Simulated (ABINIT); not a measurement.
# BaHI (P4/nmm): a self-consistent loop beyond G0W0, cycle by cycle, part 2 of 3

Wanted: G0W0 and self-consistent gaps of BaHI (P4/nmm), with the cost of the cycles.

ABINIT 10.8.3; LDA and many-body steps on it, plane waves. Known limits of the many-body steps: not at the basis limit; no spin-orbit coupling; coarse k mesh.

So far. Step 5 (evGW0, cycle 1): Against G0W0 in ABINIT (2×2×1 mesh, 139 bands, screening to 106.1 eV, Godby-Needs plasmon pole), the gap moves by +0.376 eV. This first cycle still uses the starting levels; it takes the full correction, at all points of the mesh, and its linearised value is 4.451 eV. Step 6 (evGW0, cycle 2): Against the cycle before, the gap moves by −0.189 eV.

**7. evGW0, cycle 3**

Level of this step: evGW0 on LDA, plane waves, norm-conserving pseudopotentials (ABINIT).

run.abi

```
acell 3*1.0 Angstrom
rprim 
  4.828000000000 0.000000000000 0.000000000000
  0.000000000000 4.828000000000 0.000000000000
  0.000000000000 0.000000000000 7.867000000000
ntypat 3
znucl 56 1 53
natom 6
typat 1 1 2 2 3 3
xred 
  0.000000000000 0.500000000000 0.190000000000
  0.500000000000 0.000000000000 0.810000000000
  0.000000000000 0.000000000000 0.000000000000
  0.500000000000 0.500000000000 0.000000000000
  0.000000000000 0.500000000000 0.680000000000
  0.500000000000 0.000000000000 0.320000000000
pp_dirpath "pseudos"
pseudos "Ba.upf, H.upf, I.upf"
ecut 31
ngkpt 2 2 1
nshiftk 1
shiftk 0 0 0
kptopt 1
chksymbreak 0
istwfk *1
occopt 1
irdwfk 1
optdriver 4
nband 139
gwcalctyp 10
ecutsigx 31
symsigma 1
nkptgw 3
kptgw 
  0.0000000000 0.0000000000 0.0000000000
  0.5000000000 0.0000000000 0.0000000000
  0.5000000000 0.5000000000 0.0000000000
bdgw 
  11 22
  11 22
  11 22
ecuteps 3.9
irdscr 1
ppmodel 1
irdqps 1
indata_prefix "in"
outdata_prefix "out"
tmpdata_prefix "tmp"
```

Command:

```
$ OMP_NUM_THREADS=1 mpirun -n 4 abinit run.abi > log
```

The program printed:

```text
.Version 10.8.3 of ABINIT. v10.8.2 released Aug 2026.

 Symmetries : space group P4/n m m (#129); Bravais tP (primitive tetrag.)
[... echo of the input left out ...]
== DATASET  1 ==================================================================
-   mpi_nproc: 4, omp_nthreads: 1 (-1 if OMP is not activated)

--- !DatasetInfo
iteration_state: {dtset: 1, }
dimensions: {natom: 6, nkpt: 3, mband: 139, nsppol: 1, nspinor: 1, nspden: 1, mpw: 10257, }
cutoff_energies: {ecut:  31.0, pawecutdg:  -1.0, }
[...]
Convergence of QP corrections
 >>>>> For spin  1 <<<<<
.  kptgw no:  1; Maximum DeltaE = (   0.000   0.000) for band index:  9
.  kptgw no:  2; Maximum DeltaE = (  -0.006   0.000) for band index: 11
.  kptgw no:  3; Maximum DeltaE = (  -0.005  -0.000) for band index: 11

== END DATASET(S) ==============================================================
================================================================================

 -outvars: echo values of variables after computation  --------
           etotal      0.0000000000E+00
            nband         139
             nkpt           3
          spgroup         129
 [... the other variables as echoed above ...]

 Calculation completed.
```

Run time: 82 s. Hardware: 4 MPI ranks of Arm Neoverse N1, shared host; peak memory 1.3 GiB.

Numbers from this step:

| Property | Result |
| --- | --- |
| quasiparticle gap on the points computed | 4.658 eV |
| gap of the density functional on the mesh | 2.962 eV |
| k of the valence top | 0.5, 0, 0 |
| k of the conduction bottom | 0, 0, 0 |
| least direct quasiparticle gap on the computed points | 5.24 eV |

Against the cycle before, the gap moves by +0.020 eV.

**8. evGW0, cycle 4**

run.abi is that of step 7.

The program printed:

```text
.Version 10.8.3 of ABINIT. v10.8.2 released Aug 2026.

 Symmetries : space group P4/n m m (#129); Bravais tP (primitive tetrag.)
[... echo of the input left out ...]
== DATASET  1 ==================================================================
-   mpi_nproc: 4, omp_nthreads: 1 (-1 if OMP is not activated)

--- !DatasetInfo
iteration_state: {dtset: 1, }
dimensions: {natom: 6, nkpt: 3, mband: 139, nsppol: 1, nspinor: 1, nspden: 1, mpw: 10257, }
cutoff_energies: {ecut:  31.0, pawecutdg:  -1.0, }
[...]
Convergence of QP corrections
 >>>>> For spin  1 <<<<<
.  kptgw no:  1; Maximum DeltaE = (   0.000   0.000) for band index:  1
.  kptgw no:  2; Maximum DeltaE = (   0.001   0.000) for band index: 11
.  kptgw no:  3; Maximum DeltaE = (   0.001  -0.000) for band index: 11

== END DATASET(S) ==============================================================
================================================================================

 -outvars: echo values of variables after computation  --------
           etotal      0.0000000000E+00
            nband         139
             nkpt           3
          spgroup         129
 [... the other variables as echoed above ...]

 Calculation completed.
```

Elapsed: 82 s, on 4 MPI ranks; peak memory 1.3 GiB; 5.5 min of CPU time.

Numbers from this step:

- quasiparticle gap on the points computed: 4.656 eV
- gap of the density functional on the mesh: 2.962 eV
- k of the valence top: 0.5, 0, 0
- k of the conduction bottom: 0, 0, 0
- least direct quasiparticle gap on the computed points: 5.238 eV

Against the cycle before, the gap moves by −0.002 eV.

**9. Screening, 2×2×1 mesh, 139 bands, screening to 106.1 eV**

This step: RPA screening on LDA, plane waves, norm-conserving pseudopotentials.

run.abi, as its differences from that of step 8:

```diff
@@ -27,20 +27,13 @@
 irdwfk 1
-optdriver 4
+optdriver 3
 nband 139
+ecuteps 3.9
+inclvkb 2
+awtr 1
+symchi 1
 gwcalctyp 10
-ecutsigx 31
-symsigma 1
-nkptgw 3
-kptgw 
-  0.0000000000 0.0000000000 0.0000000000
-  0.5000000000 0.0000000000 0.0000000000
-  0.5000000000 0.5000000000 0.0000000000
-bdgw 
-  11 22
-  11 22
-  11 22
-ecuteps 3.9
-irdscr 1
-ppmodel 1
-irdqps 1
+mbpt_sciss 1.773 eV
+nqptdm 1
+qptdm 
+  0 0 0
 indata_prefix "in"
```

The program printed:

```text
.Version 10.8.3 of ABINIT. v10.8.2 released Aug 2026.

 Symmetries : space group P4/n m m (#129); Bravais tP (primitive tetrag.)
[... echo of the input left out ...]
== DATASET  1 ==================================================================
-   mpi_nproc: 4, omp_nthreads: 1 (-1 if OMP is not activated)

--- !DatasetInfo
iteration_state: {dtset: 1, }
dimensions: {natom: 6, nkpt: 3, mband: 139, nsppol: 1, nspinor: 1, nspden: 1, mpw: 10257, }
cutoff_energies: {ecut:  31.0, pawecutdg:  -1.0, }
electrons: {nelect:   3.60000000E+01, charge:   0.00000000E+00, occopt:   1.00000000E+00, tsmear:   1.00000000E-02, }

 SCREENING: Calculation of the susceptibility and dielectric matrices

 Based on a program developped by R.W. Godby, V. Olevano, G. Onida, and L. Reining.
 Incorporated in ABINIT by V. Olevano, G.-M. Rignanese, and M. Torrent.
.Using double precision arithmetic ; gwpc =  8

[... cell and pseudopotentials left out ...]
--------------------------------------------------------------------------------

 ==== K-mesh for the wavefunctions ====
 Number of points in the irreducible wedge :     3
[... list of points left out ...]
 Together with 16 symmetry operations and time-reversal symmetry
 yields     4 points in the full Brillouin Zone.

 ==== Q-mesh for the screening function ====
 Number of points in the irreducible wedge :     3
[... list of points left out ...]
 Together with 16 symmetry operations and time-reversal symmetry
 yields     4 points in the full Brillouin Zone.

 setmesh: FFT mesh size selected  =    32x   32x   54
          total number of points  =        55296

 vcoul_init : cutoff-mode = AUXILIARY_FUNCTION
 q-points for optical limit:   1
     1)      0.000010    0.000020    0.000030

 Dielectric matrix will be calculated only for some
 selected q points provided by the user through the input variables
 nqptdm and qptdm

- screening: taking advantage of time-reversal symmetry
- Maximum band index for partially occupied states nbvw = 18
- Remaining bands to be divided among processors   nbcw = 121
- Number of bands treated by each node ~30

 rdqps: reading QP wavefunctions of the previous step
        looking for file in_QPS
 file not found, 1st iteration initialized with KS eigenelements

 screening : performing a first self-consistency
 update of the energies in W by a scissor operator
 applying a scissor operator of [eV] :   1.773

 Number of electrons calculated from density =   36.0000; Expected =   36.0000
 average of density, n =  0.029091
 r_s =    2.0170
 omega_plasma =   16.4527 [eV]

 calculating chi0 at frequencies [eV] :
  1    0.000000E+00    0.000000E+00
  2    0.000000E+00    1.645268E+01

--------------------------------------------------------------------------------
  q-point number  1        q = ( 0.000000, 0.000000, 0.000000) [r.l.u.]
--------------------------------------------------------------------------------
[... chi0 elements left out ...]
 For q-point:  0.000010 0.000020 0.000030
  dielectric constant =   4.1109
  dielectric constant without local fields =   4.7104

  Average fulfillment of the sum rule on Im[epsilon] for q-point    1 :     93.50  [%]
[... wings left out ...]
== END DATASET(S) ==============================================================
================================================================================

 -outvars: echo values of variables after computation  --------
           etotal      0.0000000000E+00
            nband         139
             nkpt           3
          spgroup         129
 [... the other variables as echoed above ...]

 Calculation completed.
```

The job ended after 27 s (4 MPI ranks; peak memory 1.1 GiB).

Numbers from this step:

- ε∞ with local fields, on this mesh, along the program's q direction: 4.111
- the same without local fields: 4.710
- plasma frequency: 16.45 eV
- plane waves in the screening matrix: 461

This screening uses the functional's bands under a rigid shift, the mean opening of the cycle before.

**10. Screening, 2×2×1 mesh, 139 bands, screening to 106.1 eV**

This step: RPA screening on LDA from quasiparticle energies, plane waves, norm-conserving pseudopotentials.

run.abi, as its differences from that of step 9:

```diff
@@ -33,7 +33,8 @@
 symchi 1
+irdqps 1
 gwcalctyp 10
-mbpt_sciss 1.773 eV
-nqptdm 1
+nqptdm 2
 qptdm 
-  0 0 0
+  0.5000000000 0.0000000000 0.0000000000
+  0.5000000000 0.5000000000 0.0000000000
 indata_prefix "in"
```

mrgscr.stdin

```
2
merged
q0_SCR
out_SCR
1
```

Command:

```
$ OMP_NUM_THREADS=1 mpirun -n 4 abinit run.abi > log; mrgscr < mrgscr.stdin
```

The program printed:

```text
.Version 10.8.3 of ABINIT. v10.8.2 released Aug 2026.

 Symmetries : space group P4/n m m (#129); Bravais tP (primitive tetrag.)
[... echo of the input left out ...]
== DATASET  1 ==================================================================
-   mpi_nproc: 4, omp_nthreads: 1 (-1 if OMP is not activated)

--- !DatasetInfo
iteration_state: {dtset: 1, }
dimensions: {natom: 6, nkpt: 3, mband: 139, nsppol: 1, nspinor: 1, nspden: 1, mpw: 10257, }
cutoff_energies: {ecut:  31.0, pawecutdg:  -1.0, }
[...]
q-point number  2        q = ( 0.500000, 0.500000, 0.000000) [r.l.u.]
--------------------------------------------------------------------------------
[... chi0 elements left out ...]
  Average fulfillment of the sum rule on Im[epsilon] for q-point    3 :     90.58  [%]

== END DATASET(S) ==============================================================
================================================================================

 -outvars: echo values of variables after computation  --------
           etotal      0.0000000000E+00
            nband         139
             nkpt           3
          spgroup         129
 [... the other variables as echoed above ...]

 Calculation completed.
```

The job ended after 12 s (4 MPI ranks; peak memory 0.92 GiB; 49 s of CPU time).

This step gave:

- plasma frequency: 16.45 eV
- plane waves in the screening matrix: 461

This screening reads the quasiparticle levels of the cycle before.

**11. evGW, cycle 1**

This step: evGW on LDA, plane waves, norm-conserving pseudopotentials.

run.abi, as its differences from that of step 10:

```diff
@@ -27,14 +27,20 @@
 irdwfk 1
-optdriver 3
+optdriver 4
 nband 139
-ecuteps 3.9
-inclvkb 2
-awtr 1
-symchi 1
-irdqps 1
 gwcalctyp 10
-nqptdm 2
-qptdm 
+ecutsigx 31
+symsigma 1
+nkptgw 3
+kptgw 
+  0.0000000000 0.0000000000 0.0000000000
   0.5000000000 0.0000000000 0.0000000000
   0.5000000000 0.5000000000 0.0000000000
+bdgw 
+  11 22
+  11 22
+  11 22
+ecuteps 3.9
+irdscr 1
+ppmodel 1
+irdqps 1
 indata_prefix "in"
```

Command:

```
$ OMP_NUM_THREADS=1 mpirun -n 4 abinit run.abi > log
```

The program printed:

```text
.Version 10.8.3 of ABINIT. v10.8.2 released Aug 2026.

 Symmetries : space group P4/n m m (#129); Bravais tP (primitive tetrag.)
[... echo of the input left out ...]
== DATASET  1 ==================================================================
-   mpi_nproc: 4, omp_nthreads: 1 (-1 if OMP is not activated)

--- !DatasetInfo
iteration_state: {dtset: 1, }
dimensions: {natom: 6, nkpt: 3, mband: 139, nsppol: 1, nspinor: 1, nspden: 1, mpw: 10257, }
cutoff_energies: {ecut:  31.0, pawecutdg:  -1.0, }
[...]
Convergence of QP corrections
 >>>>> For spin  1 <<<<<
.  kptgw no:  1; Maximum DeltaE = (  -0.130  -0.000) for band index: 12
.  kptgw no:  2; Maximum DeltaE = (   0.140  -0.000) for band index:  9
.  kptgw no:  3; Maximum DeltaE = (  -0.132   0.000) for band index: 12

== END DATASET(S) ==============================================================
================================================================================

 -outvars: echo values of variables after computation  --------
           etotal      0.0000000000E+00
            nband         139
             nkpt           3
          spgroup         129
 [... the other variables as echoed above ...]

 Calculation completed.
```

The job ended after 82 s (4 MPI ranks; peak memory 1.3 GiB; 5.5 min of CPU time).

Numbers from this step:

| Item | Value |
| --- | --- |
| quasiparticle gap on the points computed | 4.944 eV |
| gap of the density functional on the mesh | 2.962 eV |
| k of the valence top | 0.5, 0, 0 |
| k of the conduction bottom | 0, 0, 0 |
| least direct quasiparticle gap on the computed points | 5.524 eV |

Against G0W0 in ABINIT (2×2×1 mesh, 139 bands, screening to 106.1 eV, Godby-Needs plasmon pole), the gap moves by +0.493 eV.

**12. Screening, 2×2×1 mesh, 139 bands, screening to 106.1 eV**

This step: RPA screening on LDA, plane waves, norm-conserving pseudopotentials.

run.abi, as its differences from that of step 11:

```diff
@@ -27,20 +27,13 @@
 irdwfk 1
-optdriver 4
+optdriver 3
 nband 139
+ecuteps 3.9
+inclvkb 2
+awtr 1
+symchi 1
 gwcalctyp 10
-ecutsigx 31
-symsigma 1
-nkptgw 3
-kptgw 
-  0.0000000000 0.0000000000 0.0000000000
-  0.5000000000 0.0000000000 0.0000000000
-  0.5000000000 0.5000000000 0.0000000000
-bdgw 
-  11 22
-  11 22
-  11 22
-ecuteps 3.9
-irdscr 1
-ppmodel 1
-irdqps 1
+mbpt_sciss 2.075 eV
+nqptdm 1
+qptdm 
+  0 0 0
 indata_prefix "in"
```

The program printed:

```text
.Version 10.8.3 of ABINIT. v10.8.2 released Aug 2026.

 Symmetries : space group P4/n m m (#129); Bravais tP (primitive tetrag.)
[... echo of the input left out ...]
== DATASET  1 ==================================================================
-   mpi_nproc: 4, omp_nthreads: 1 (-1 if OMP is not activated)

--- !DatasetInfo
iteration_state: {dtset: 1, }
dimensions: {natom: 6, nkpt: 3, mband: 139, nsppol: 1, nspinor: 1, nspden: 1, mpw: 10257, }
cutoff_energies: {ecut:  31.0, pawecutdg:  -1.0, }
[...]
[... chi0 elements left out ...]
 For q-point:  0.000010 0.000020 0.000030
  dielectric constant =   4.0010
  dielectric constant without local fields =   4.5687

  Average fulfillment of the sum rule on Im[epsilon] for q-point    1 :     94.89  [%]
[... wings left out ...]
== END DATASET(S) ==============================================================
================================================================================

 -outvars: echo values of variables after computation  --------
           etotal      0.0000000000E+00
            nband         139
             nkpt           3
          spgroup         129
 [... the other variables as echoed above ...]

 Calculation completed.
```

Elapsed: 27 s, on 4 MPI ranks; peak memory 1.1 GiB.

Numbers from this step:

```
ε∞ with local fields, on this mesh, along the program's q direction : 4.001
the same without local fields                                       : 4.569
plasma frequency                                                    : 16.45 eV
plane waves in the screening matrix                                 : 461
```

This screening uses the functional's bands under a rigid shift, the mean opening of the cycle before.

**13. Screening, 2×2×1 mesh, 139 bands, screening to 106.1 eV**

This step: RPA screening on LDA from quasiparticle energies, plane waves, norm-conserving pseudopotentials.

run.abi, as its differences from that of step 12:

```diff
@@ -33,7 +33,8 @@
 symchi 1
+irdqps 1
 gwcalctyp 10
-mbpt_sciss 2.075 eV
-nqptdm 1
+nqptdm 2
 qptdm 
-  0 0 0
+  0.5000000000 0.0000000000 0.0000000000
+  0.5000000000 0.5000000000 0.0000000000
 indata_prefix "in"
```

mrgscr.stdin is that of step 10.

Command:

```
$ OMP_NUM_THREADS=1 mpirun -n 4 abinit run.abi > log; mrgscr < mrgscr.stdin
```

The program printed:

```text
.Version 10.8.3 of ABINIT. v10.8.2 released Aug 2026.

 Symmetries : space group P4/n m m (#129); Bravais tP (primitive tetrag.)
[... echo of the input left out ...]
== DATASET  1 ==================================================================
-   mpi_nproc: 4, omp_nthreads: 1 (-1 if OMP is not activated)

--- !DatasetInfo
iteration_state: {dtset: 1, }
dimensions: {natom: 6, nkpt: 3, mband: 139, nsppol: 1, nspinor: 1, nspden: 1, mpw: 10257, }
cutoff_energies: {ecut:  31.0, pawecutdg:  -1.0, }
[...]
q-point number  2        q = ( 0.500000, 0.500000, 0.000000) [r.l.u.]
--------------------------------------------------------------------------------
[... chi0 elements left out ...]
  Average fulfillment of the sum rule on Im[epsilon] for q-point    3 :     91.15  [%]

== END DATASET(S) ==============================================================
================================================================================

 -outvars: echo values of variables after computation  --------
           etotal      0.0000000000E+00
            nband         139
             nkpt           3
          spgroup         129
 [... the other variables as echoed above ...]

 Calculation completed.
```

Run time: 12 s. Hardware: 4 MPI ranks; peak memory 0.92 GiB.

This step gave:

* plasma frequency: 16.45 eV
* plane waves in the screening matrix: 461

This screening reads the quasiparticle levels of the cycle before.

**14. evGW, cycle 2**

This step: evGW on LDA, plane waves, norm-conserving pseudopotentials.

run.abi, as its differences from that of step 13:

```diff
@@ -27,14 +27,20 @@
 irdwfk 1
-optdriver 3
+optdriver 4
 nband 139
-ecuteps 3.9
-inclvkb 2
-awtr 1
-symchi 1
-irdqps 1
 gwcalctyp 10
-nqptdm 2
-qptdm 
+ecutsigx 31
+symsigma 1
+nkptgw 3
+kptgw 
+  0.0000000000 0.0000000000 0.0000000000
   0.5000000000 0.0000000000 0.0000000000
   0.5000000000 0.5000000000 0.0000000000
+bdgw 
+  11 22
+  11 22
+  11 22
+ecuteps 3.9
+irdscr 1
+ppmodel 1
+irdqps 1
 indata_prefix "in"
```

Command:

```
$ OMP_NUM_THREADS=1 mpirun -n 4 abinit run.abi > log
```

The program printed:

```text
.Version 10.8.3 of ABINIT. v10.8.2 released Aug 2026.

 Symmetries : space group P4/n m m (#129); Bravais tP (primitive tetrag.)
[... echo of the input left out ...]
== DATASET  1 ==================================================================
-   mpi_nproc: 4, omp_nthreads: 1 (-1 if OMP is not activated)

--- !DatasetInfo
iteration_state: {dtset: 1, }
dimensions: {natom: 6, nkpt: 3, mband: 139, nsppol: 1, nspinor: 1, nspden: 1, mpw: 10257, }
cutoff_energies: {ecut:  31.0, pawecutdg:  -1.0, }
[...]
Convergence of QP corrections
 >>>>> For spin  1 <<<<<
.  kptgw no:  1; Maximum DeltaE = (   0.000   0.000) for band index:  1
.  kptgw no:  2; Maximum DeltaE = (  -0.011   0.000) for band index:  5
.  kptgw no:  3; Maximum DeltaE = (  -0.011   0.000) for band index:  5

== END DATASET(S) ==============================================================
================================================================================

 -outvars: echo values of variables after computation  --------
           etotal      0.0000000000E+00
            nband         139
             nkpt           3
          spgroup         129
 [... the other variables as echoed above ...]

 Calculation completed.
```

The job ended after 82 s (4 MPI ranks; peak memory 1.3 GiB).

This step gave:

```
quasiparticle gap on the points computed              : 4.965 eV
gap of the density functional on the mesh             : 2.962 eV
k of the valence top                                  : 0.5, 0, 0
k of the conduction bottom                            : 0, 0, 0
least direct quasiparticle gap on the computed points : 5.543 eV
```

Against the cycle before, the gap moves by +0.021 eV.

(Continued in part 3 of 3.)

[Paths, hosts, dates, memory and timing lines, banners, echoed tables and standing remarks are left out of the program output.]

[Logs are printed without paths, hosts, clocks, repeated set-up lines and the standing remarks that a program may print on its own settings, such as how far it seeks lower states.]

[Runs of the session that timed out or met a known fault of the program may be left out.]

[Hosts, paths, dates, database ids (printed as entryN), source tags and the programs' standing remarks are cut or masked in the printed files.]

[G0W0 gaps are taken among the corrected bands and points alone; a level outside them can change the order at an edge.]

[Where the unnamed code stands beside ABINIT at settings called matched, ABINIT's density can come from a denser mesh and the files from another edition; pairs whose starting gaps differed by over 0.03 eV were left out, so agreement reads better than it is.]
